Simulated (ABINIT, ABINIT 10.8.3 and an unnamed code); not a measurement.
# SnSe2 (P-3m1): one GW calculation in two programs

Aim: repeat a many-body step on SnSe2 (P-3m1) in a second program.

Program: ABINIT 10.8.3 and the unnamed code. Level of theory: PBE and many-body steps on it, plane waves. Results are calculated unless marked as measured.

This is a report of a sequence of runs, with most program output left out.

### Step 1. Set-up

The structure is trigonal, space group P-3m1 (No. 164). Conventional cell: a = 3.811 Å, b = 3.811 Å, c = 6.136 Å, α = 90.00°, β = 90.00°, γ = 120.00°. Nearest to Sn lie 6 Se at 2.68 Å. Se has 3 Sn at 2.68 Å nearest. Farther neighbours and most contacts between anions are not listed.

The cell and positions come from the Crystallography Open Database and are kept as given unless a step says otherwise.

### Step 2. Empty states on the mesh, 3×3×2 mesh, 582 bands

This step: ABINIT 10.8.3; DFT, PBE, plane waves, norm-conserving pseudopotentials.

The sums over transitions need many empty states on a uniform mesh; this step solves for them.

Input file run.abi:

```
acell 3*1.0 Angstrom
rprim 
  3.810999999987 0.000000000003 0.000000000000
  -1.905499999996 3.300422813810 0.000000000000
  0.000000000000 0.000000000000 6.136000000000
ntypat 2
znucl 50 34
natom 3
typat 1 2 2
xred 
  0.000000000000 0.000000000000 0.000000000000
  0.333333333333 0.666666666667 0.249000000000
  0.666666666667 0.333333333333 0.751000000000
pp_dirpath "pseudos"
pseudos "Sn.upf, Se.upf"
ecut 48
ngkpt 3 3 2
nshiftk 1
shiftk 0 0 0
kptopt 1
chksymbreak 0
iscf -2
irdden 1
istwfk *1
nband 582
nbdbuf 52
tolwfr 1e-09
nstep 60
prtvol 0
indata_prefix "in"
outdata_prefix "out"
tmpdata_prefix "tmp"
```

Run with:

```console
$ OMP_NUM_THREADS=1 mpirun -n 4 abinit run.abi > log
```

This step gave:

```
gap                                                           : 1.100 eV
k of the valence top                                          : 0, 0, 0
k of the conduction bottom                                    : 0, 0, 0
least direct gap                                              : 1.100 eV
k points computed                                             : 6
lowest point of the top converged band, above the valence top : 186.9134 eV
```

On this mesh the gap is 1.100 eV.

The density comes from a self-consistent run that is not shown.

### Step 3. Screening, 3×3×2 mesh, 237 bands, screening to 176.9 eV

The RPA dielectric matrix is built and inverted for each q.

This step: RPA screening on PBE, plane waves, norm-conserving pseudopotentials.

run.abi, as its differences from that of step 2:

```diff
@@ -21,10 +21,11 @@
 chksymbreak 0
-iscf -2
-irdden 1
 istwfk *1
-nband 582
-nbdbuf 52
-tolwfr 1e-09
-nstep 60
-prtvol 0
+occopt 1
+irdwfk 1
+optdriver 3
+nband 237
+ecuteps 6.5
+inclvkb 2
+awtr 1
+symchi 1
 indata_prefix "in"
```

Numbers from this step:

| Quantity | Value |
| --- | --- |
| ε∞ with local fields, on this mesh, along the program's q direction | 19.57 |
| the same without local fields | 22.29 |
| plasma frequency | 35.36 eV |
| plane waves in the screening matrix | 391 |

Local fields lower ε∞ by 12 %. On a Γ-centred mesh this coarse the value itself is usually too large, while a short band sum pulls it down.

### Step 4. ABINIT, norm-conserving, Godby-Needs plasmon pole

The self-energy is evaluated for the states that the input lists, and the levels follow from it, in one-shot runs by the linearised quasiparticle equation.

This step: G0W0 on PBE, plane waves, norm-conserving pseudopotentials.

run.abi, as its differences from that of step 3:

```diff
@@ -24,8 +24,15 @@
 irdwfk 1
-optdriver 3
+optdriver 4
 nband 237
+gwcalctyp 0
+ecutsigx 48
+symsigma 1
+nkptgw 1
+kptgw 
+  0.0000000000 0.0000000000 0.0000000000
+bdgw 
+  33 37
 ecuteps 6.5
-inclvkb 2
-awtr 1
-symchi 1
+irdscr 1
+ppmodel 1
 indata_prefix "in"
```

Numbers from this step:

* G0W0 gap on the points computed: 1.700 eV
* starting gap on the mesh: 1.100 eV
* k of the valence top: 0, 0, 0
* k of the conduction bottom: 0, 0, 0
* Z at the valence top: 0.792
* Z at the conduction bottom: 0.809
* least direct G0W0 gap on the computed points: 1.700 eV

The gap on the mesh goes from 1.10 eV to 1.70 eV, a correction of +0.60 eV.

### Step 5. Screening, 3×3×2 mesh, 237 bands, screening to 176.9 eV

This step: RPA screening on PBE, plane waves, norm-conserving pseudopotentials.

run.abi, as its differences from that of step 4:

```diff
@@ -24,15 +24,13 @@
 irdwfk 1
-optdriver 4
+optdriver 3
 nband 237
-gwcalctyp 0
-ecutsigx 48
-symsigma 1
-nkptgw 1
-kptgw 
-  0.0000000000 0.0000000000 0.0000000000
-bdgw 
-  33 37
 ecuteps 6.5
-irdscr 1
-ppmodel 1
+inclvkb 2
+awtr 1
+symchi 1
+gwcalctyp 2
+nfreqre 16
+freqremax 40 eV
+nfreqim 8
+spmeth 0
 indata_prefix "in"
```

This step gave:

| Quantity | Value |
| --- | --- |
| ε∞ with local fields, on this mesh, along the program's q direction | 19.57 |
| the same without local fields | 22.29 |
| plasma frequency | 35.36 eV |
| plane waves in the screening matrix | 391 |

### Step 6. ABINIT, norm-conserving, contour deformation

This step: G0W0 on PBE, plane waves, norm-conserving pseudopotentials.

run.abi, as its differences from that of step 5:

```diff
@@ -24,13 +24,14 @@
 irdwfk 1
-optdriver 3
+optdriver 4
 nband 237
+gwcalctyp 2
+ecutsigx 48
+symsigma 1
+nkptgw 1
+kptgw 
+  0.0000000000 0.0000000000 0.0000000000
+bdgw 
+  33 37
 ecuteps 6.5
-inclvkb 2
-awtr 1
-symchi 1
-gwcalctyp 2
-nfreqre 16
-freqremax 40 eV
-nfreqim 8
-spmeth 0
+irdscr 1
 indata_prefix "in"
```

This step gave:

```yaml
g0w0_gap_on_the_points_computed: 1.634 eV
starting_gap_on_the_mesh: 1.100 eV
k_of_the_valence_top: 0, 0, 0
k_of_the_conduction_bottom: 0, 0, 0
z_at_the_valence_top: 0.76
z_at_the_conduction_bottom: 0.794
least_direct_g0w0_gap_on_the_computed_points: 1.634 eV
```

Against G0W0 in ABINIT (3×3×2 mesh, 237 bands, screening to 176.9 eV, Godby-Needs plasmon pole), the gap moves by −0.066 eV.

### Step 7. The unnamed code, norm-conserving, Godby-Needs plasmon pole

This step: unnamed code; G0W0 on PBE, plane waves, norm-conserving pseudopotentials.

G0W0 replaces the xc potential by the self-energy, built once from these orbitals. Only a window of levels is corrected, while the sums run over the empty bands that the input names.

Input file input.yaml:

```yaml
crystal:
  lattice:
    - [3.811, 0.0, 0.0]
    - [-1.9055, 3.3004228138, 0.0]
    - [0.0, 0.0, 6.136]
  atoms:
    - { symbol: Sn, position: [0.0, 0.0, 0.0] }
    - { symbol: Se, position: [0.3333333333, 0.6666666667, 0.249] }
    - { symbol: Se, position: [0.6666666667, 0.3333333333, 0.751] }
kpoints:
  mp_grid: { grid: [3, 3, 2] }
hamiltonian:
  xc: pbe
  pseudopotentials: { kind: nc, accuracy: stringent }
scf:
  occupations: { method: fixed }
gw:
  n_empty_bands: 202
  ecut_chi: 176.87
  qp_bands: [v2, c2]
  qp_kpoints: [[0.0, 0.0, 0.0]]
  screening: { model: godby_needs }
  pair_densities: pseudo
  plasmon_pole_fit_frequency: 35.3638
basis:
  ecutwfc: 1306.15
```

Run with:

```console
$ dft run input.yaml --threads 4 --pin off --max-ram 14745MiB --backend cpu --events-out ev --progress --plain --runs-dir out
```

Wall time 24 s (4 threads); peak memory 1.4 GiB.

This step gave:

```yaml
g0w0_gap_on_the_points_computed: 1.675 eV
starting_gap_on_the_mesh: 1.082 eV
z_at_the_valence_top: 0.7866
z_at_the_conduction_bottom: 0.8043
k_of_the_valence_top: 0, 0, 0
k_of_the_conduction_bottom: 0, 0, 0
gap_by_the_linearised_equation: 1.676 eV
```

Against G0W0 in ABINIT (3×3×2 mesh, 237 bands, screening to 176.9 eV, Godby-Needs plasmon pole), the gap moves by −0.025 eV.

### Step 8. The unnamed code, PAW, contour deformation

This step: G0W0 on PBE, plane waves, PAW.

input.yaml, the sections that differ from step 7:

```yaml
hamiltonian:
  xc: pbe
gw:
  n_empty_bands: 202
  ecut_chi: 176.87
  qp_bands: [v2, c2]
  qp_kpoints: [[0.0, 0.0, 0.0]]
  screening: { model: contour_deformation }
# crystal, kpoints, scf: as in step 7
# basis: removed
```

Run time: 12 s. Hardware: 4 threads; peak memory 0.62 GiB; 42 s of CPU time.

Numbers from this step:

| Property | Result |
| --- | --- |
| G0W0 gap on the points computed | 1.680 eV |
| starting gap on the mesh | 1.085 eV |
| Z at the valence top | 0.7309 |
| Z at the conduction bottom | 0.7631 |
| k of the valence top | 0, 0, 0 |
| k of the conduction bottom | 0, 0, 0 |
| gap by the linearised equation | 1.688 eV |

Against G0W0 in ABINIT (3×3×2 mesh, 237 bands, screening to 176.9 eV, contour deformation), the gap moves by +0.046 eV.

### Step 9. The unnamed code, norm-conserving, contour deformation

This step: G0W0 on PBE, plane waves, norm-conserving pseudopotentials.

input.yaml, as its differences from that of step 8:

```diff
@@ -13,2 +13,3 @@
   xc: pbe
+  pseudopotentials: { kind: nc, accuracy: stringent }
 scf:
@@ -21 +22,4 @@
   screening: { model: contour_deformation }
+  pair_densities: pseudo
+basis:
+  ecutwfc: 1306.15
```

The job ended after 29 s (4 threads; peak memory 1.4 GiB).

This step gave:

| Property | Result |
| --- | --- |
| G0W0 gap on the points computed | 1.609 eV |
| starting gap on the mesh | 1.082 eV |
| k of the valence top | 0, 0, 0 |
| k of the conduction bottom | 0, 0, 0 |
| gap by the linearised equation | 1.617 eV |

Against G0W0 in ABINIT (3×3×2 mesh, 237 bands, screening to 176.9 eV, contour deformation), the gap moves by −0.025 eV.

### Step 10. The runs together

Times are wall times on the hardware named with each run, good to a factor of about two.

```csv
run,mesh,bands,screening cutoff (eV),DFT gap (eV),gap on the mesh (eV),direct (eV),ε∞ used,time
"ABINIT, norm-conserving, Godby-Needs plasmon pole",3×3×2,237,176.9,1.100,1.700,1.700,19.57,-
"ABINIT, norm-conserving, contour deformation",3×3×2,237,176.9,1.100,1.634,1.634,19.57,-
"unnamed code, norm-conserving, Godby-Needs plasmon pole",3×3×2,237,176.87,1.082,1.675,-,19.58,24 s
"unnamed code, PAW, contour deformation",3×3×2,225,176.87,1.085,1.680,-,19.54,12 s
"unnamed code, norm-conserving, contour deformation",3×3×2,237,176.87,1.082,1.609,-,19.58,29 s
```

### Step 11. Results

```
ABINIT, norm-conserving, Godby-Needs plasmon pole : 1.700 eV
ABINIT, norm-conserving, contour deformation      : 1.634 eV
unnamed code, norm-conserving, Godby-Needs plasmon pole : 1.675 eV
unnamed code, PAW, contour deformation                  : 1.680 eV
unnamed code, norm-conserving, contour deformation      : 1.609 eV
known limits                                      : not at the basis limit; no spin-orbit coupling; coarse k mesh
```

In words: unnamed code, norm-conserving, Godby-Needs plasmon pole lies −0.025 eV from ABINIT, norm-conserving, Godby-Needs plasmon pole; the starts differ by −0.018 eV and the shifts by −0.007 eV. The unnamed code, PAW, contour deformation lies +0.046 eV from ABINIT, norm-conserving, contour deformation; the starts differ by −0.015 eV and the shifts by +0.061 eV. The unnamed code solves the quasiparticle equation for its root while ABINIT linearises it; linearised, the unnamed code gives 1.688 eV, +0.054 eV from ABINIT. The unnamed code, norm-conserving, contour deformation lies −0.025 eV from ABINIT, norm-conserving, contour deformation; the starts differ by −0.018 eV and the shifts by −0.007 eV. The unnamed code solves the quasiparticle equation for its root while ABINIT linearises it; linearised, the unnamed code gives 1.617 eV, −0.017 eV from ABINIT. Rows with PAW differ in potentials and in the treatment of core-valence exchange; only pairs with norm-conserving files and the same frequency model test the programs themselves. The unnamed code builds its density on the GW mesh itself and its time holds the whole chain; ABINIT read a density from a denser mesh. Bands and cutoff are finite, so the gap is not at the basis limit. The miss can reach some tenths of an eV and take either sign; the mesh is an error of its own. In the G0W0 runs levels were corrected at 1 k point alone, so a gap called «on the mesh» is the least over those, and an edge elsewhere would be missed. A denser mesh or path gives a starting gap of 0.75 eV: the GW mesh misses a band edge, so its gaps are not the fundamental one. The 3×3×2 mesh is coarse for this cell (its supercell is 11 Å along the shortest edge). The RPA ε∞ on it, from the PBE start, is 16.32 and 21.22; such meshes misread the long-range screening, most where the gap is narrow. The many-body steps are scalar-relativistic: spin-orbit coupling is not in them.

[Paths, hosts, dates, memory and timing lines, banners, echoed tables and standing remarks are left out of the program output.]

[Logs are printed without paths, hosts, clocks, repeated set-up lines and the standing remarks that a program may print on its own settings, such as how far it seeks lower states.]

[Runs of the session that timed out or met a known fault of the program may be left out.]

[Hosts, paths, dates, database ids (printed as entryN), source tags and the programs' standing remarks are cut or masked in the printed files.]

[G0W0 gaps are taken among the corrected bands and points alone; a level outside them can change the order at an edge.]

[Where the unnamed code stands beside ABINIT at settings called matched, ABINIT's density can come from a denser mesh and the files from another edition; pairs whose starting gaps differed by over 0.03 eV were left out, so agreement reads better than it is.]
